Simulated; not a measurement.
## PbSe (Clausthalite, Fm-3m): energy less the reference against strain, fitted and tested on a withheld row

System: PbSe (Clausthalite, Fm-3m), 1 Se and 1 Pb in the cell. From the study “PbSe (Clausthalite, Fm-3m) under biaxial strain in the (111) plane”.

Method: DFT LDA, scalar-relativistic, plane waves, PAW; PAW set soft_1. Settings shared by all rows: cutoff 420 eV, Gaussian occupations, smearing width 0.01 eV. Spin-orbit coupling is left out, which can matter for the heavy elements here. The PAW files were made for PBE; the program adapts parts of them to the functional of the run, but their partial waves stay those of PBE, an approximation that was not tested in this session. Only the zone centre was solved, so an instability at another wavevector cannot show here.

Stress is positive in compression; energies are extrapolated to zero smearing, and E0 is that at rest; imaginary frequencies occur in the series; the edges not held and the atoms are relaxed in each cell; all runs use 12×12×12 k points and Gaussian smearing of 0.01 eV.

Computed values, one withheld:

| strain (%) | energy less the reference (meV/atom) |
| --- | --- |
| -4 | 22.13 |
| -3 | 12.22 |
| -2 | 5.31 |
| -1 | 1.29 |
| 0 | 0.00 |
| 1 | ? |
| 2 | 5.09 |
| 3 | 11.30 |
| 4 | 19.77 |

Q: Choose a law, fit it, and give the withheld energy less the reference (strain = 1 %).

**Law.** Counted from rest, the energy starts with the square of the strain, and a cubic term holds the first anharmonic part. In symbols, E = c2 x² + c3 x³, x in %, with energy less the reference in meV/atom.

**Fit.** Least squares on 7 rows gives c2 = 1.3083 and c3 = -0.018164.

```csv
strain (%),computed,fit,computed − fit
-4,22.13,22.095,0.035
-3,12.22,12.265,-0.045
-2,5.31,5.379,-0.069
-1,1.29,1.326,-0.036
2,5.09,5.088,0.002
3,11.30,11.284,0.016
4,19.77,19.770,0.000
```

The cubic term is negative, so stretching costs less than compression of the same size.

**Prediction.** At strain = 1 % the law predicts 1.290 meV/atom. The computed value is 1.29 meV/atom, within one unit of its last digit of the prediction. The row lies between fitted rows, so this is an interpolation. The miss is of the size of the rounding of the printed values.

Wall times in the study that this comes from, which may hold more runs than are used here (LDA, PbSe, 2 atoms, cutoff 420 eV), all on 4 threads of AMD EPYC (Zen 3), shared host:

| run | k-mesh | runs | wall time |
| --- | --- | --- | --- |
| cell relaxation | 10×10×10 | 1 | 9.1 s |
| cell relaxation | 12×12×12 | 9 | 11 to 27 s each |
| DFPT phonons | 12×12×12 | 9 | 33 to 79 s each |

[Logs are printed without paths, hosts, clocks, repeated set-up lines and the standing remarks that a program may print on its own settings, such as how far it seeks lower states.]

[Hosts, paths, dates, database ids (printed as entryN), source tags and the programs' standing remarks are cut or masked in the printed files.]
